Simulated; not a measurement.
## BN: electronic free energy of the static lattice less the lowest against volume, fitted and tested on a withheld row

System: BN, 1 B and 1 N in the cell, space group F-43m. From the study “BN: band edges against volume”.

Method: DFT r2SCAN, scalar-relativistic, plane waves, PAW; PAW set soft_1. Settings shared by all rows: cutoff 500 eV, 8×8×8 k-mesh, Gaussian occupations, smearing width 0.01 eV, PAW set soft 1. A parabola through the 5 volumes nearest rest with the conduction minimum at X gives dE_g/dlnV = -1.28 eV at V/V0 = 1, and the pressures give a bulk modulus of 392 GPa there, so the gap moves by 3 meV/GPa. Semilocal functionals usually give gaps that are too small, and light masses that are too light along with them. Without spin–orbit coupling the valence top is threefold; the coupling would split off one band and change the heavy-hole masses.

Each row is one run; the cell is scaled evenly and the fractional positions agree within 0.0002.

The table, with one value held back (times on 4 threads of Arm Neoverse V2, shared host):

| volume (Å³/atom) | electronic free energy of the static lattice less the lowest (meV/atom) | time |
| --- | --- | --- |
| 5.1702 | 125.6 | 0.68 s |
| 5.3464 | 67.1 | 0.69 s |
| 5.5227 | ? | 0.7 s |
| 5.6402 | 12.2 | 0.7 s |
| 5.7577 | 3.0 | 0.71 s |
| 5.8752 | 0.0 | 0.72 s |
| 5.9927 | 2.8 | 0.72 s |
| 6.1102 | 10.8 | 0.73 s |
| 6.2277 | 23.6 | 0.73 s |

**Question.** Choose a law, fit it, and give the withheld electronic free energy of the static lattice less the lowest (volume = 5.5227 Å³/atom).

**Law.** Energy against volume follows the Birch–Murnaghan form, which is a polynomial in the Eulerian strain: third order, a cubic in t = (V/5.7577)^(−2/3) − 1. In symbols, E = c0 + c1 t + c2 t² + c3 t³, with electronic free energy of the static lattice less the lowest in meV/atom.

**Fit.** Least squares on 8 rows gives c0 = 2.9632, c1 = 440.748, c2 = 16444.5 and c3 = -2797.1.

| volume (Å³/atom) | t | computed | fit | computed − fit |
| --- | --- | --- | --- | --- |
| 5.1702 | 0.074388 | 125.6 | 125.59 | 0.01 |
| 5.3464 | 0.050651 | 67.1 | 67.11 | -0.01 |
| 5.6402 | 0.013841 | 12.2 | 12.21 | -0.01 |
| 5.7577 | 0 | 3.0 | 2.96 | 0.04 |
| 5.8752 | -0.013378 | 0.0 | 0.02 | -0.02 |
| 5.9927 | -0.026317 | 2.8 | 2.80 | 0.00 |
| 6.1102 | -0.03884 | 10.8 | 10.82 | -0.02 |
| 6.2277 | -0.050968 | 23.6 | 23.59 | 0.01 |

The slope vanishes at t = -0.01336, so the minimum lies at V = 5.7577 × (1 + t)^(−3/2) = 5.875 Å³/atom. There B = V d²E/dV² = (4/9)(1 + t)² (d²E/dt²) / V = 391 GPa.

**Prediction.** At volume = 5.5227 Å³/atom, t = 0.02817, so the law predicts 28.37 meV/atom. The computed value is 28.4 meV/atom, within one unit of its last digit of the prediction. The row lies between fitted rows, so this is an interpolation. The miss is of the size of the rounding of the printed values.

[Hosts, paths, dates, database ids (printed as entryN), source tags and the programs' standing remarks are cut or masked in the printed files.]
